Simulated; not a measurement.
# Tc of NbC (Fm-3m) from its phonons

Aim: the phonon-mediated transition temperature of NbC (Fm-3m) at ambient pressure, over a range of μ*. The cell shown first is the database's, unrelaxed.

Program: an electronic-structure code. Level of theory: DFT PBE, scalar-relativistic, plane waves, PAW, in the first sound run; inputs show where later runs differ. Results are calculated unless marked as measured.

**Measured values to reproduce.**

For NbC (loose commercial powder), “Superconductivity and topological aspects of the rock-salt carbides NbC and TaC” (2020, arxiv:2006.02321) gives, by magnetic susceptibility, 5 mT: superconducting transition temperature (onset of diamagnetic signal) 11.5 K.

Report form: the programs' logs are mostly left out.

In doubt: too few empty bands were carried (step 4), so the values of those runs are not to be relied on.

## 1. Set-up

Symmetry: Fm-3m, No. 225, cubic system. The conventional cell has a = 4.469 Å, b = 4.469 Å, c = 4.469 Å, α = 90.00°, β = 90.00°, γ = 90.00°. Nearest to Nb lie 6 C at 2.23 Å. Nearest to C lie 6 Nb at 2.23 Å. Farther neighbours are not listed.

## 2. Electron–phonon run: the database cell, unrelaxed

The run that gives the couplings also evaluates McMillan's and Allen and Dynes's formulas and, where asked, the Eliashberg equations, over a range of μ*.

Contents of input.yaml:

```yaml
crystal:
  lattice:
    - [0.0, 2.23455, 2.23455]
    - [2.23455, 0.0, 2.23455]
    - [2.23455, 2.23455, 0.0]
  atoms:
    - { symbol: Nb, position: [0.0, 0.0, 0.0] }
    - { symbol: C, position: [0.5, 0.5, 0.5] }
kpoints:
  mp_grid: { grid: [9, 9, 9] }
hamiltonian:
  xc: pbe
scf:
  occupations: { method: methfessel_paxton, width: 0.2 }
output:
  eigenvalues: true
phonons:
  method: dfpt
  qmesh: [3, 3, 3]
  temperatures: { t_max: 1000, t_step: 50 }
  qpath:
    path:
      - [[0.0, 0.0, 0.0], [0.5, 0.0, 0.5], [0.625, 0.25, 0.625]]
      - [[0.375, 0.375, 0.75], [0.0, 0.0, 0.0], [0.5, 0.5, 0.5], [0.5, 0.25, 0.75], [0.5, 0.0, 0.5]]
    npoints: 10
  electrical_resistivity:
    mesh: [12, 12, 12]
    temperatures: [20.0, 50.0, 80.0, 100.0, 150.0, 200.0, 273.0, 300.0, 400.0, 500.0, 600.0, 800.0]
  superconductivity: { mesh: [12, 12, 12], eliashberg_equations: false }
```

Run with:

```console
$ dft run input.yaml --threads 4 --pin off --max-ram 10240MiB --backend cpu --events-out ev --progress --plain --runs-dir out
```

Wall time 2.4 min (4 threads of Arm Neoverse N1, shared host); peak memory 2.1 GiB.

Numbers from this step:

```yaml
volume_per_atom: 11.16 Å³
metallic_on_mesh: yes
gap_on_the_k_mesh: 0 eV
zero_point_energy: 0.1368 eV/cell
share_of_imaginary_modes_in_the_plain_interpolation_between_solved_wavevectors: 0
highest_frequency_solved_or_plainly_interpolated: 673.8 cm⁻¹
debye_temperature_second_moment: 780 K
resistivity_at_300_k: 19.36 μΩ cm
coupling_constant_lambda: 0.8164
density_of_states_at_the_fermi_level: 0.3639 states/eV a spin and cell
log_mean_phonon_energy_omega_log: 27.68 meV
transport_coupling_constant_lambda_tr: 1.059, 1.059, 1.059 (xx, yy, zz)
drude_plasma_energy: 7.399, 7.399, 7.399 eV (xx, yy, zz)
resistivity_times_mean_free_path: 7.266, 7.266, 7.266 × 10⁻¹⁶ Ω m² (xx, yy, zz)
second_moment_phonon_energy_omega: 39.42 meV
coupling_lambda_by_branch: 0.265, 0.201, 0.161, 0.0642, 0.0567, 0.0691 (branches by rank of frequency)
```

Transition temperatures:

```
  μ*  McMillan Tc (K)  Allen–Dynes Tc (K)
0.08             17.7                18.8
 0.1             15.7                16.5
0.12             13.7                14.4
0.13             12.8                13.3
0.14             11.8                12.3
0.16               10                10.5
 0.2             6.84                7.08
```

## 3. Electron–phonon run: PseudoDojo files

Another set of potentials is tried, at its own relaxed cell, which can differ from that of the runs before.

This step: DFT PBE, scalar-relativistic, plane waves, PseudoDojo norm-conserving pseudopotentials.

Changes to input.yaml since step 2:

```diff
@@ -2,5 +2,5 @@
   lattice:
-    - [0.0, 2.23455, 2.23455]
-    - [2.23455, 0.0, 2.23455]
-    - [2.23455, 2.23455, 0.0]
+    - [0.0, 2.2433444847, 2.2433444847]
+    - [2.2433444847, 0.0, 2.2433444847]
+    - [2.2433444847, 2.2433444847, 0.0]
   atoms:
@@ -12,2 +12,3 @@
   xc: pbe
+  pseudopotentials: { kind: nc, accuracy: standard }
 scf:
```

Elapsed: 3.9 min, on 4 threads; peak memory 2 GiB; 15 min of CPU time.

Numbers from this step:

- volume per atom: 11.29 Å³
- zero point energy: 0.1342 eV/cell
- highest frequency, solved or plainly interpolated: 664.6 cm⁻¹
- Debye temperature (second moment): 767 K
- resistivity at 300 K: 20.79 μΩ cm
- coupling constant λ: 0.8493
- density of states at the Fermi level: 0.3689 states/eV a spin and cell
- log mean phonon energy ħω_log: 26.54 meV
- transport coupling constant λ_tr: 1.107, 1.107, 1.107 (xx, yy, zz)
- Drude plasma energy: 7.33, 7.33, 7.33 eV (xx, yy, zz)
- resistivity times mean free path: 7.327, 7.327, 7.327 × 10⁻¹⁶ Ω m² (xx, yy, zz)
- second-moment phonon energy ħω₂: 38.16 meV
- coupling λ by branch: 0.283, 0.212, 0.163, 0.0648, 0.0571, 0.0694 (branches by rank of frequency)

Transition temperatures:

```
  μ*  McMillan Tc (K)  Allen–Dynes Tc (K)
0.08             18.2                19.4
 0.1             16.2                17.2
0.12             14.3                  15
0.13             13.4                  14
0.14             12.4                  13
0.16             10.7                11.2
 0.2             7.48                7.76
```

## 4. Electron–phonon run: finite displacements

Finite displacements in a supercell are the other road to force constants and couplings; here with the base functional.

This step: DFT PBE, scalar-relativistic, plane waves, PAW.

Changes to input.yaml since step 3:

```diff
@@ -2,5 +2,5 @@
   lattice:
-    - [0.0, 2.2433444847, 2.2433444847]
-    - [2.2433444847, 0.0, 2.2433444847]
-    - [2.2433444847, 2.2433444847, 0.0]
+    - [0.0, 2.242718714, 2.242718714]
+    - [2.242718714, 0.0, 2.242718714]
+    - [2.242718714, 2.242718714, 0.0]
   atoms:
@@ -12,3 +12,2 @@
   xc: pbe
-  pseudopotentials: { kind: nc, accuracy: standard }
 scf:
@@ -18,4 +17,4 @@
 phonons:
-  method: dfpt
-  qmesh: [3, 3, 3]
+  method: fd
+  supercell: [3, 3, 3]
   temperatures: { t_max: 1000, t_step: 50 }
```

Wall time 4.5 min (4 threads); peak memory 4.6 GiB; 17 min of CPU time.

Numbers from this step:

| Quantity | Value |
| --- | --- |
| volume per atom | 11.28 Å³ |
| highest frequency, solved or plainly interpolated | 664.2 cm⁻¹ |
| Debye temperature (second moment) | 766 K |
| resistivity at 300 K | 20.74 μΩ cm |
| coupling constant λ | 0.8494 |
| density of states at the Fermi level | 0.3687 states/eV a spin and cell |
| log mean phonon energy ħω_log | 26.59 meV |
| transport coupling constant λ_tr | 1.106, 1.106, 1.106 (xx, yy, zz) |
| Drude plasma energy | 7.335, 7.335, 7.335 eV (xx, yy, zz) |
| resistivity times mean free path | 7.322, 7.322, 7.322 × 10⁻¹⁶ Ω m² (xx, yy, zz) |
| second-moment phonon energy ħω₂ | 38.21 meV |
| coupling λ by branch | 0.282, 0.212, 0.163, 0.0651, 0.0573, 0.0696 (branches by rank of frequency) |

Transition temperatures:

```
  μ*  McMillan Tc (K)  Allen–Dynes Tc (K)
0.08             18.3                19.4
 0.1             16.3                17.2
0.12             14.3                15.1
0.13             13.4                14.1
0.14             12.5                13.1
0.16             10.7                11.2
 0.2              7.5                7.78
```

The Eliashberg function α²F has structure finer than the step of the table below, so its rows give means over 2.5 meV, whole bins alone (the curve runs from 0.311 to 79.4 meV). Peaks (meV: height): α²F 21.49: 0.588, 25.85: 0.758, 66.96: 0.666, 70.70: 1.19, 73.19: 0.595; α²F tr 21.49: 0.818, 25.85: 0.910, 70.70: 1.45, 73.19: 0.666.

The Eliashberg function α²F by phonon energy; means over each step:

```
phonon energy (meV)      α²F   α²F tr
                2.5   6.5e-6        0
                5.0   1.6e-4   2.6e-5
                7.5   9.6e-4   2.6e-4
               10.0  0.00227   7.5e-4
               12.5   0.0255   0.0359
               15.0    0.252    0.373
               17.5    0.520    0.767
               20.0    0.522    0.765
               22.5    0.465    0.627
               25.0    0.539    0.651
               27.5    0.393    0.449
               30.0  0.00344  0.00342
               32.5        0        0
               35.0        0        0
               37.5        0        0
               40.0        0        0
               42.5        0        0
               45.0        0        0
               47.5        0        0
               50.0        0        0
               52.5        0        0
               55.0        0        0
               57.5        0        0
               60.0        0        0
               62.5        0        0
               65.0    0.337    0.287
               67.5    0.592    0.566
               70.0    0.734    0.822
               72.5    0.434    0.499
               75.0    0.447    0.530
               77.5    0.148    0.202
```

The Eliashberg function α²F has structure finer than the step of the table below, so its rows give means over 2.5 meV, whole bins alone (the curve runs from 0.311 to 79.4 meV). Peaks (meV: height): α²F 21.49: 0.588, 25.85: 0.758, 66.96: 0.666, 70.70: 1.19, 73.19: 0.595; Nb 21.49: 0.583, 25.85: 0.746; C 66.96: 0.649, 70.70: 1.18, 73.19: 0.592.

The Eliashberg function α²F by phonon energy; means over each step:

```
phonon energy (meV)      α²F       Nb        C
                2.5   6.5e-6        0        0
                5.0   1.6e-4   1.1e-4        0
                7.5   9.6e-4   8.7e-4   1.0e-4
               10.0  0.00227  0.00204   2.3e-4
               12.5   0.0255   0.0251   4.7e-4
               15.0    0.252    0.250  0.00119
               17.5    0.520    0.517  0.00355
               20.0    0.522    0.518  0.00464
               22.5    0.465    0.460  0.00454
               25.0    0.539    0.530  0.00818
               27.5    0.393    0.388  0.00519
               30.0  0.00344  0.00341   2.2e-5
               32.5        0        0        0
               35.0        0        0        0
               37.5        0        0        0
               40.0        0        0        0
               42.5        0        0        0
               45.0        0        0        0
               47.5        0        0        0
               50.0        0        0        0
               52.5        0        0        0
               55.0        0        0        0
               57.5        0        0        0
               60.0        0        0        0
               62.5        0        0        0
               65.0    0.337   0.0180    0.319
               67.5    0.592   0.0146    0.577
               70.0    0.734  0.00815    0.725
               72.5    0.434  0.00302    0.431
               75.0    0.447  0.00176    0.445
               77.5    0.148   2.2e-4    0.147
```

## 5. Summary of results

```json
{
  "meshes": "supercell 3×3×3, k 9×9×9, scattering 12×12×12",
  "coupling constant λ": "0.849",
  "log mean phonon energy ħω_log": "26.6 meV",
  "Allen–Dynes Tc at μ* = 0.1": "17.2 K",
  "Allen–Dynes Tc at μ* = 0.13": "14.1 K"
}
```

In words: In the last run (PBE, finite displacements, supercell 3×3×3, k 9×9×9, scattering 12×12×12), with λ = 0.85 and ħω_log = 26.6 meV, Tc at μ* = 0.13 is 13 K by McMillan's formula and 14 K by Allen and Dynes's. Allen and Dynes's formula meets the measured 11.5 K at μ* near 0.16. Raising μ* from 0.10 to 0.16 lowers the Allen–Dynes value from 17 to 11 K. By the run's own test λ is not converged in the fine mesh: it moves by 14 % between the two finest. The run's transport test calls it not converged in the mesh; ρ(300 K) moves by 5 % in the component that moves most. λ of these runs moves by 14 to 14 % between their two finest meshes, and Tc by more, so small gaps between the runs or to the measured value rank nothing. These meshes are coarse. Over the runs, λ takes the values 0.816, 0.849 and 0.849, in the order shown. μ* is a typed number, phonons are harmonic, and spin fluctuations are left out; at μ* = 0.13 McMillan's formula turns 1 % in λ into about 2.2 % in Tc.

Calculation against experiment:

```
                                                   quantity  measured  Allen–Dynes, PBE, q 3×3×3, fine 12×12×12, database cell  Allen–Dynes, PBE, q 3×3×3, fine 12×12×12, PseudoDojo files  Allen–Dynes, PBE, q 3×3×3, fine 12×12×12, displacements
superconducting transition temperature (μ* = 0.13) (kelvin)      11.5                                          13.30 (+15.7 %)                                             14.00 (+21.7 %)                                          14.10 (+22.6 %)
```

Measured values from arxiv:2006.02321 (2020).

Verdict: For the superconducting transition temperature, of the levels listed nearest comes Allen–Dynes, PBE, q 3×3×3, fine 12×12×12, database cell (+15.7 %, fair agreement) and farthest Allen–Dynes, PBE, q 3×3×3, fine 12×12×12, displacements (+22.6 %, a clear miss). Limits of convergence are named above.

[Logs are printed without paths, hosts, clocks, repeated set-up lines and the standing remarks that a program may print on its own settings, such as how far it seeks lower states.]

[Hosts, paths, dates, database ids (printed as entryN), source tags and the programs' standing remarks are cut or masked in the printed files.]
